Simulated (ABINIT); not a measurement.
**A GW chain in ABINIT: Li2O (Fm-3m)**

How does a plane-wave GW calculation on Li2O (Fm-3m) run from the first input to the gap?

Calculated with ABINIT 10.8.3; LDA and many-body steps on it, plane waves.

## (1) The starting structure

The structure is cubic, space group Fm-3m (No. 225). Conventional cell: a = 4.610 Å, b = 4.610 Å, c = 4.610 Å, α = 90.00°, β = 90.00°, γ = 90.00°. Li has 4 O at 2.00 Å nearest. Nearest to O lie 8 Li at 2.00 Å. Farther neighbours and most contacts between anions are not listed.

The cell and positions come from the Crystallography Open Database and are kept as given unless a step says otherwise.

## (2) Ground state

This step: ABINIT 10.8.3; DFT, LDA, plane waves, norm-conserving pseudopotentials.

The ground-state density comes first.

The input, run.abi:

```
acell 3*1.0 Angstrom
rprim 
  -0.000000000000 2.305000000000 2.305000000000
  2.305000000000 0.000000000000 2.305000000000
  2.305000000000 2.305000000000 -0.000000000000
ntypat 2
znucl 3 8
natom 3
typat 1 1 2
xred 
  0.250000000000 0.250000000000 0.250000000000
  0.750000000000 0.750000000000 0.750000000000
  0.000000000000 0.000000000000 0.000000000000
pp_dirpath "pseudos"
pseudos "Li.upf, O.upf"
ecut 36
ngkpt 8 8 8
nshiftk 1
shiftk 0 0 0
kptopt 1
chksymbreak 0
nband 11
occopt 1
tolvrs 1e-10
nstep 60
prtwf 0
optforces 0
optstress 0
indata_prefix "in"
outdata_prefix "out"
tmpdata_prefix "tmp"
```

Command:

```
$ OMP_NUM_THREADS=1 mpirun -n 4 abinit run.abi > log
```

Numbers of over 12 decimals in the logs are rounded to 6 here.

Log:

```text
.Version 10.8.3 of ABINIT. v10.8.2 released Aug 2026.

 Symmetries : space group Fm -3 m (#225); Bravais cF (face-center cubic)
================================================================================
 Values of the parameters that define the memory need of the present run
     intxc =       0    ionmov =       0      iscf =       7    lmnmax =       5
     lnmax =       5     mgfft =      36  mpssoang =       3    mqgrid =    3001
     natom =       3  nloc_mem =       1    nspden =       1   nspinor =       1
    nsppol =       1      nsym =      48    n1xccc =    2501    ntypat =       2
    occopt =       1   xclevel =       1
-    mband =          11        mffmem =           1         mkmem =           8
       mpw =        1727          nfft =       46656          nkpt =          29
================================================================================
  Rough estimation (10% accuracy) of disk space for files :
================================================================================

--------------------------------------------------------------------------------
------------- Echo of variables that govern the present computation ------------
--------------------------------------------------------------------------------
 -outvars: echo values of preprocessed input variables --------
            acell      1.8897261259E+00  1.8897261259E+00  1.8897261259E+00 Bohr

      chksymbreak           0
             ecut      3.60000000E+01 Hartree
-          fftalg         312

              ixc       -1012
              kpt      0.00000000E+00  0.00000000E+00  0.00000000E+00
                       1.25000000E-01  0.00000000E+00  0.00000000E+00
                       2.50000000E-01  0.00000000E+00  0.00000000E+00
                       3.75000000E-01  0.00000000E+00  0.00000000E+00
                       5.00000000E-01  0.00000000E+00  0.00000000E+00
                       1.25000000E-01  1.25000000E-01  0.00000000E+00
                       2.50000000E-01  1.25000000E-01  0.00000000E+00
                       3.75000000E-01  1.25000000E-01  0.00000000E+00
                       5.00000000E-01  1.25000000E-01  0.00000000E+00
   [... 18 further rows ...]
                      -3.75000000E-01  5.00000000E-01  1.25000000E-01
                      -2.50000000E-01  5.00000000E-01  2.50000000E-01
         kptrlatt        8    0    0      0    8    0      0    0    8
          kptrlen      4.92804633E+01
P           mkmem           8
            natom           3
            nband          11
            ngfft          36      36      36
             nkpt          29
            nstep          60
             nsym          48
           ntypat           2
              occ      2.000000  2.000000  2.000000  2.000000  2.000000  2.000000
                       0.000000  0.000000  0.000000  0.000000  0.000000
        optforces           0
        optstress           0
            prtwf           0
            rprim     -0.0000000000E+00  2.3050000000E+00  2.3050000000E+00
[...]
spgroup         225

           tolvrs      1.00000000E-10

             xred      2.5000000000E-01  2.5000000000E-01  2.5000000000E-01
[...]
znucl        3.00000    8.00000

================================================================================

 chkinp: Checking input parameters for consistency.

================================================================================
== DATASET  1 ==================================================================
-   mpi_nproc: 4, omp_nthreads: 1 (-1 if OMP is not activated)

--- !DatasetInfo
iteration_state: {dtset: 1, }
dimensions: {natom: 3, nkpt: 29, mband: 11, nsppol: 1, nspinor: 1, nspden: 1, mpw: 1727, }
cutoff_energies: {ecut:  36.0, pawecutdg:  -1.0, }
electrons: {nelect:   1.20000000E+01, charge:   0.00000000E+00, occopt:   1.00000000E+00, tsmear:   1.00000000E-02, }

 Real(R)+Recip(G) space primitive vectors, cartesian coordinates (Bohr,Bohr^-1):
 R(1)=  0.0000000  4.3558187  4.3558187  G(1)= -0.1147890  0.1147890  0.1147890
 R(2)=  4.3558187  0.0000000  4.3558187  G(2)=  0.1147890 -0.1147890  0.1147890
 R(3)=  4.3558187  4.3558187  0.0000000  G(3)=  0.1147890  0.1147890 -0.1147890
 Unit cell volume ucvol=  1.6528726E+02 bohr^3
 Angles (23,13,12)=  6.00000000E+01  6.00000000E+01  6.00000000E+01 degrees

 getcut: wavevector=  0.0000  0.0000  0.0000  ngfft=  36  36  36
         ecut(hartree)=     36.000   => boxcut(ratio)=   2.16372

--- Pseudopotential description ------------------------------------------------
- Li Generated using ONCVPSP code by D. R. Hamann
-  3.00000   3.00000  180309                  znucl, zion, pspdat
12 -1012 1 -1 1944                            pspcod,pspxc,lmax,lloc,mmax
     nproj     2     2     0
  pspatm : epsatm=    2.61415252
         --- l  ekb(1:nproj) -->
[...]
pspatm: atomic psp has been read  and splines computed

- O Generated using ONCVPSP code by D. R. Hamann
-  8.00000   6.00000  201201                  znucl, zion, pspdat
12 -1012 2 -1 926                             pspcod,pspxc,lmax,lloc,mmax
     nproj     2     2     1
  pspatm : epsatm=    6.27558587
         --- l  ekb(1:nproj) -->
[...]
2   -1.033686
 pspatm: atomic psp has been read  and splines computed

   1.38046691E+02                                ecore*ucvol(ha*bohr**3)
--------------------------------------------------------------------------------

_setup2: Arith. and geom. avg. npw (full set) are    1705.467    1705.452

================================================================================

--- !BeginCycle
iteration_state: {dtset: 1, }
solver: {iscf: 7, nstep: 60, nline: 4, wfoptalg: 0, }
tolerances: {tolvrs: 1.00E-10, }

     iter   Etot(hartree)      deltaE(h)  residm     vres2
 ETOT  1  -30.744148941522    -3.074E+01 7.403E-02 5.212E+02
 ETOT  2  -30.672661218370     7.149E-02 1.105E-03 7.470E+02
 ETOT  3  -30.872519827774    -1.999E-01 5.577E-03 1.154E+01
 ETOT  4  -30.875203280460    -2.683E-03 2.803E-04 7.793E-02
 ETOT  5  -30.875220786895    -1.751E-05 7.702E-06 7.058E-03
 ETOT  6  -30.875222593706    -1.807E-06 1.104E-05 2.499E-05
 ETOT  7  -30.875222598582    -4.876E-09 2.516E-07 2.886E-06
 ETOT  8  -30.875222598908    -3.264E-10 4.313E-07 3.584E-08
 ETOT  9  -30.875222598922    -1.377E-11 9.662E-09 3.254E-10
 ETOT 10  -30.875222598923    -1.062E-12 1.786E-08 1.368E-12

 At SCF step   10       vres2   =  1.37E-12 < tolvrs=  1.00E-10 =>converged.

--- !ResultsGS
iteration_state: {dtset: 1, }
comment   : Summary of ground state results
lattice_vectors:
- [ -0.0000000,   4.3558187,   4.3558187, ]
- [  4.3558187,   0.0000000,   4.3558187, ]
- [  4.3558187,   4.3558187,  -0.0000000, ]
lattice_lengths: [   6.16006,    6.16006,    6.16006, ]
lattice_angles: [ 60.000,  60.000,  60.000, ] # degrees, (23, 13, 12)
lattice_volume:   1.6528726E+02
convergence: {deltae: -1.062E-12, res2:  1.368E-12, residm:  1.786E-08, diffor:  0.000E+00, }
etotal    :  -3.08752226E+01
entropy   :   0.00000000E+00
fermie    :   2.11466889E-02
cartesian_stress_tensor: null
pressure_GPa: null
xred      :
- [  2.5000E-01,   2.5000E-01,   2.5000E-01, Li]
- [  7.5000E-01,   7.5000E-01,   7.5000E-01, Li]
- [  0.0000E+00,   0.0000E+00,   0.0000E+00,  O]
cartesian_forces: null
force_length_stats: {min: null, max: null, mean: null, }

 Integrated electronic density in atomic spheres:
 ------------------------------------------------
 Atom  Sphere_radius  Integrated_density
[...]
3        2.00000          6.17558120
================================================================================

 ----iterations are completed or convergence reached----

 Mean square residual over all n,k,spin=   78.801E-12; max=  17.861E-09
 reduced coordinates (array xred) for    3 atoms
       0.250000000000      0.250000000000      0.250000000000
       0.750000000000      0.750000000000      0.750000000000
       0.000000000000      0.000000000000      0.000000000000
 rms dE/dt=  0.0000E+00; max dE/dt=  0.0000E+00; dE/dt below (all hartree)
    1       0.000000000000      0.000000000000      0.000000000000
    2       0.000000000000      0.000000000000      0.000000000000
    3       0.000000000000      0.000000000000      0.000000000000

 cartesian coordinates (angstrom) at end:
    1      1.152500     1.152500     1.152500
    2      3.457500     3.457500     3.457500
    3      0.000000     0.000000     0.000000
 length scales=  1.889726125908  1.889726125908  1.889726125908 bohr
              =  1.000000000000  1.000000000000  1.000000000000 angstroms
 prteigrs : about to open file out_EIG
 Fermi (or HOMO) energy (hartree) =   0.02115   Average Vxc (hartree)=  -0.37565
 Eigenvalues (hartree) for nkpt=  29  k points:
 kpt#   1, nband= 11, wtk=  0.00195, kpt=  0.0000  0.0000  0.0000 (reduced coord)
  -1.51679   -1.50300   -0.53255    0.02115    0.02115    0.02115    0.21616    0.44960
   0.44960    0.44960    0.71287
 prteigrs : prtvol=0 or 1, do not print more k-points.

--- !EnergyTerms
iteration_state     : {dtset: 1, }
comment             : Components of total free energy in Hartree
kinetic             :  2.14992211772524E+01
hartree             :  7.38413582422010E+00
xc                  : -7.41466230738813E+00
Ewald energy        : -1.86496015240044E+01
psp_core            :  8.35192554418203E-01
local_psp           : -2.28441399783778E+01
non_local_psp       : -1.16853683450434E+01
total_energy        : -3.08752225989230E+01
total_energy_eV     : -8.40157607569936E+02
band_energy         : -7.23516928893248E+00

== END DATASET(S) ==============================================================
================================================================================

 -outvars: echo values of variables after computation  --------
           etotal     -3.0875222599E+01
            nband          11
             nkpt          29
          spgroup         225
 [... the other variables as echoed above ...]

 Calculation completed.
```

The job ended after 6.6 s (4 MPI ranks of Arm Neoverse V1, shared host; peak memory 0.33 GiB).

Numbers from this step:

```
total energy               : -840.1576 eV
gap                        : 4.840 eV
k of the valence top       : 0, 0, 0
k of the conduction bottom : 0.5, 0.5, 0
least direct gap           : 5.306 eV
```

The gap is indirect, with the least direct gap 0.47 eV higher.

(Part 1 of 3 ends here.)

[Paths, hosts, dates, memory and timing lines, banners, echoed tables and standing remarks are left out of the program output.]

[Logs are printed without paths, hosts, clocks, repeated set-up lines and the standing remarks that a program may print on its own settings, such as how far it seeks lower states.]

[Runs of the session that timed out or met a known fault of the program may be left out.]

[Hosts, paths, dates, database ids (printed as entryN), source tags and the programs' standing remarks are cut or masked in the printed files.]

[G0W0 gaps are taken among the corrected bands and points alone; a level outside them can change the order at an edge.]

[Where the unnamed code stands beside ABINIT at settings called matched, ABINIT's density can come from a denser mesh and the files from another edition; pairs whose starting gaps differed by over 0.03 eV were left out, so agreement reads better than it is.]
